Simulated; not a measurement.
# Bands by layer and vacuum level of monolayer T-MoS2, part 2 of 2

How far below the vacuum do the levels of monolayer T-MoS2 lie, and where along the normal do they sit?

DFT, PBE, plane-wave PAW, default files, scalar-relativistic (the session's first sound run).

So far, work function, upper face (eV): step 2 (relaxation) 5.09.

**3. Bands by layer (continued)**

Regions along c: top from 10.2 to 14.6 Å, middle from 8.3 to 9.8 Å.

States with weight above 0.08 nearest the zero at K of the zone, within the window kept, -7.0 to 3.4 eV (levels that the program groups as degenerate share a row):

```tsv
E (eV)	weight, total	weight, top	weight, middle
-5.64	2.00	0.54	0.54
-5.43	1.00	0.34	0.12
-3.90	2.00	0.50	0.81
-3.77	1.00	0.41	0.06
0.47	2.00	0.32	1.21
0.86	1.00	0.05	0.74
3.22	2.00	0.34	1.10
```

States with weight above 0.08 nearest the zero at Γ of the zone, within the window kept, -7.0 to 3.4 eV (levels that the program groups as degenerate share a row):

```tsv
E (eV)	weight, total	weight, top	weight, middle
-6.40	1.00	0.21	0.49
-3.83	2.00	0.27	1.16
-3.01	1.00	0.31	0.17
-0.98	1.00	0.20	0.40
-0.91	2.00	0.10	1.50
-0.18	2.00	0.79	0.12
3.20	2.00	0.62	0.67
```

States with weight above 0.08 nearest the zero at M of the zone, within the window kept, -7.0 to 3.4 eV (levels that the program groups as degenerate share a row):

```tsv
E (eV)	weight, total	weight, top	weight, middle
-6.96	1.00	0.28	0.25
-5.25	1.00	0.38	0.10
-4.88	1.00	0.22	0.46
-4.02	1.00	0.21	0.37
-2.84	1.00	0.30	0.25
-2.13	1.00	0.18	0.48
-1.57	1.00	0.38	0.09
1.13	1.00	0.01	0.95
1.81	1.00	0.09	0.70
```

The largest force component on a free atom is 0.106 eV/Å. The relaxation held a dispersion term that this run leaves out, so the two needn't agree; the term doesn't enter the levels. At the Fermi level the DOS is 1.95 states/eV a cell, and on the broadened curves Mo 4d holds 50 % of the total there.

**4. With RPBE**

This step: DFT, RPBE, plane-wave PAW, default files, scalar-relativistic.

The run is repeated with RPBE on the same cell, to see how much the levels hang on the functional.

Input file input.yaml:

```yaml
crystal:
  lattice:
    - [3.1709999998, 0.0, 0.0]
    - [-1.5854999999, 2.7461665552, 0.0]
    - [0.0, 0.0, 18.0574983333]
  atoms:
    - { symbol: S, position: [0.3333333333, 0.6666666667, 0.5879965869] }
    - { symbol: Mo, position: [0.6666666667, 0.3333333333, 0.5] }
    - { symbol: S, position: [0.0, 0.0, 0.4120034131] }
kpoints:
  mp_grid: { grid: [12, 12, 1] }
scf:
  occupations: { method: fermi_dirac, width: 0.02 }
  n_extra_bands: 8
hamiltonian:
  xc: rpbe
  pseudopotentials: { kind: paw }
output:
  forces: true
  write_potential: true
  volumetric_format: []
  eigenstates:
    kpoints:
      - [0.33333333, 0.33333333, 0.0]
      - [0.31666667, 0.31666667, 0.0]
      - [0.3, 0.3, 0.0]
      - [0.28333333, 0.28333333, 0.0]
      - [0.26666667, 0.26666667, 0.0]
      - [0.25, 0.25, 0.0]
      # [... 40 more points ...]
      - [0.36666667, 0.26666667, 0.0]
      - [0.35, 0.3, 0.0]
    e_range: [-8.0, 6.0]
    unfold:
      supercell_matrix: [[1, 0, 0], [0, 1, 0], [0, 0, 1]]
      layers:
        axis: 3
        edges: [0.193825, 0.436505, 0.45767, 0.54233, 0.563495, 0.806175]
```

Launch:

```sh
$ dft run input.yaml --threads 2 --pin off --max-ram 4096MiB --backend cpu --events-out ev --progress --plain --runs-dir out
```

Elapsed: 5.3 s, on 2 threads of Arm Neoverse V2, shared host; peak memory 0.41 GiB.

This step gave:

```
free energy               : -6775.8698 eV
energy at zero smearing   : -6775.8686 eV
smearing term TS          : 0.002459 eV
Fermi energy              : 0.5247 eV
work function, upper face : 4.998 eV
work function, lower face : 4.998 eV
```

A(k,E), total over k along the path and E. Zero: Fermi level.

Values in eV⁻¹, 12 rows by 16 columns, each cell a mean:
```
1.12 0.54 0.27 1.00 1.71 1.71 1.54 1.65 1.46 1.49 1.29 0.54 0.49 0.91 0.91 1.13
0.23 1.23 1.58 0.78 0.32 0.22 0.14 0.17 0.49 0.43 0.22 0.66 1.00 1.00 0.64 0.21
1.41 0.53 0.40 0.94 0.80 0.31 0.17 0.22 0.69 1.34 1.73 1.35 1.00 1.05 1.49 1.65
1.50 1.76 1.45 1.05 1.31 1.79 1.82 1.84 1.41 0.74 0.25 0.15 0.12 0.15 0.54 1.26
0.11 0.18 0.58 1.01 1.03 1.40 2.80 2.07 1.03 0.47 0.20 0.20 0.23 0.75 0.64 0.12
0.08 0.09 0.19 0.79 1.14 1.63 0.51 1.16 1.72 1.86 1.83 1.73 1.51 0.43 0.11 0.08
0.17 0.49 0.97 0.85 1.75 1.21 0.94 1.03 1.27 0.95 1.08 1.03 1.29 1.57 0.67 0.18
2.21 1.60 1.48 1.62 1.14 1.11 1.77 1.35 1.22 1.42 1.08 1.08 0.82 0.88 1.53 2.20
1.05 2.00 1.67 1.30 0.73 0.96 0.44 0.77 0.88 1.08 1.26 1.24 1.29 1.52 1.88 1.09
2.32 1.37 1.77 1.67 1.34 0.28 0.13 0.17 0.73 1.46 1.48 1.05 1.14 1.11 1.10 2.21
0.48 0.76 0.26 0.13 0.27 0.83 0.90 0.89 0.56 0.18 0.45 0.88 0.42 0.63 0.96 0.55
0.07 0.07 0.05 0.04 0.05 0.06 0.09 0.08 0.05 0.04 0.06 0.21 0.67 0.47 0.13 0.07
```
Columns: k along the path (Å⁻¹) from 0 to 3.13; rows upwards: E (eV) from -7.7 to 3.24.

Peaks of A(k,E) at the labelled points: for each region the eleven nearest the zero at most, each over 6 % of that point's highest, and the highest may be left out; weight and spread sum the levels within three half widths or 0.3 eV, so near peaks share levels. Peaks of the spectral function, the first 40 of 56 rows:

```tsv
point	weight on	E (eV)	A (1/eV)	weight near the peak	rms spread of levels (eV)
K	total	-5.62	5.064	3	0.097
K	total	-3.9	5.43	3	0.071
K	total	0.48	4.528	3	0.188
K	total	0.86	2.691	3	0.188
K	total	3.24	4.265	2	0
K	top	-5.62	1.421	0.879	0.1
K	top	-3.86	1.556	0.903	0.075
K	top	0.48	0.7	0.373	0.137
K	top	3.24	0.716	0.336	0
K	middle	-5.62	1.236	0.651	0.079
K	middle	-3.92	1.783	0.863	0.038
K	middle	0.48	2.782	1.956	0.193
K	middle	0.86	1.913	1.956	0.193
K	middle	3.24	2.352	1.102	0
Γ	total	-6.4	2.15	1	0
Γ	total	-3.82	4.33	2	0
Γ	total	-3.02	2.308	1	0
Γ	total	-0.92	6.236	3	0.036
Γ	total	-0.2	4.531	2	0
Γ	total	3.2	4.325	2	0
Γ	top	-6.4	0.444	0.207	0
Γ	top	-3.82	0.592	0.266	0
Γ	top	-3.02	0.692	0.314	0
Γ	top	-0.96	0.691	0.309	0.036
Γ	top	-0.2	1.698	0.785	0
Γ	top	3.2	1.34	0.62	0
Γ	middle	-6.4	1.063	0.495	0
Γ	middle	-3.84	2.479	1.16	0
Γ	middle	-3.02	0.464	0.169	0
Γ	middle	-0.92	3.912	1.905	0.031
Γ	middle	-0.22	0.431	0.117	0
Γ	middle	3.2	1.428	0.67	0
M	total	-5.24	2.513	2	0.179
M	total	-4.9	2.542	2	0.179
M	total	-4.04	2.277	1	0
M	total	-2.86	2.302	1	0
M	total	-2.14	2.393	1	0
M	total	-1.58	2.324	1	0
M	total	1.12	2.25	1	0
M	total	1.82	2.261	1	0
```

From the Fermi level. The planar mean, electrostatic potential by z:

```tsv
z (Å)	planar mean, electrostatic potential (eV)
0.0	5.00
0.5	5.00
1.0	5.00
1.5	5.00
2.0	5.00
2.5	5.00
3.0	5.00
3.5	5.00
4.0	5.00
4.5	4.99
5.0	4.97
5.5	4.88
6.0	4.43
6.5	2.35
7.0	-5.26
7.5	-8.55
8.0	-7.08
8.5	-11.9
9.0	-19.5
9.5	-13.2
10.0	-6.82
10.5	-8.57
11.0	-6.08
11.5	1.70
12.0	4.34
12.5	4.85
13.0	4.97
13.5	4.99
14.0	5.00
14.5	5.00
15.0	5.00
15.5	5.00
16.0	5.00
16.5	5.00
17.0	5.00
17.5	5.00
```

Levels are drawn here with a half width of 0.15 eV, so heights of A(k,E) don't compare between steps with other widths.

Side by side:

```tsv
quantity	this run	base run	difference
work function, upper face (eV)	4.9983	5.0909	-0.0926
work function, lower face (eV)	4.9983	5.0909	-0.0926
```

One result that differs is the work function, upper face, 5.00 eV against 5.09 eV.

**5. Results**

| Property | Result |
| --- | --- |
| work function | 5.09 eV |

**Reading.** The Fermi level of monolayer T-MoS2 lies 5.09 eV below the vacuum. At 1486.7 eV the valence spectrum has its highest listed peaks within 13 eV at 1.1 eV (Mo 4d), 1.9 eV (Mo 4d), 2.8 eV (mixed, Mo 4d leading), 4.0 eV (Mo 4d) and 5.5 eV (Mo 4d), and the deeper S 3s line at 13.2 eV is higher still. The shell named is the one with most of the intensity, cross sections included, not always the one with most states there. In the main run, from 1486.7 eV towards hard X-rays the S 3s share grows by 30 points, as its cross section falls more slowly with photon energy than those of the shells it gains on. With RPBE, the work function moves from 5.09 to 5.00 eV. The run has no spin polarisation and ends without a clear gap; magnetic or distorted states weren't searched for. This polytype is metastable: the H form is the stable one, and the T form distorts to T′ in a doubled cell. The in-plane lattice is the parent's, not this functional's own. Small or evenly spaced maxima in the DOS and spectra can be ripples of the k-mesh.

[Logs are printed without paths, hosts, clocks, repeated set-up lines and the standing remarks that a program may print on its own settings, such as how far it seeks lower states.]

[Hosts, paths, dates, database ids (printed as entryN), source tags and the programs' standing remarks are cut or masked in the printed files.]

[Maps of the electrostatic potential energy from the program leave out the sawtooth potential of an applied field or a dipole correction, so their vacuum need not be flat; work functions include it.]
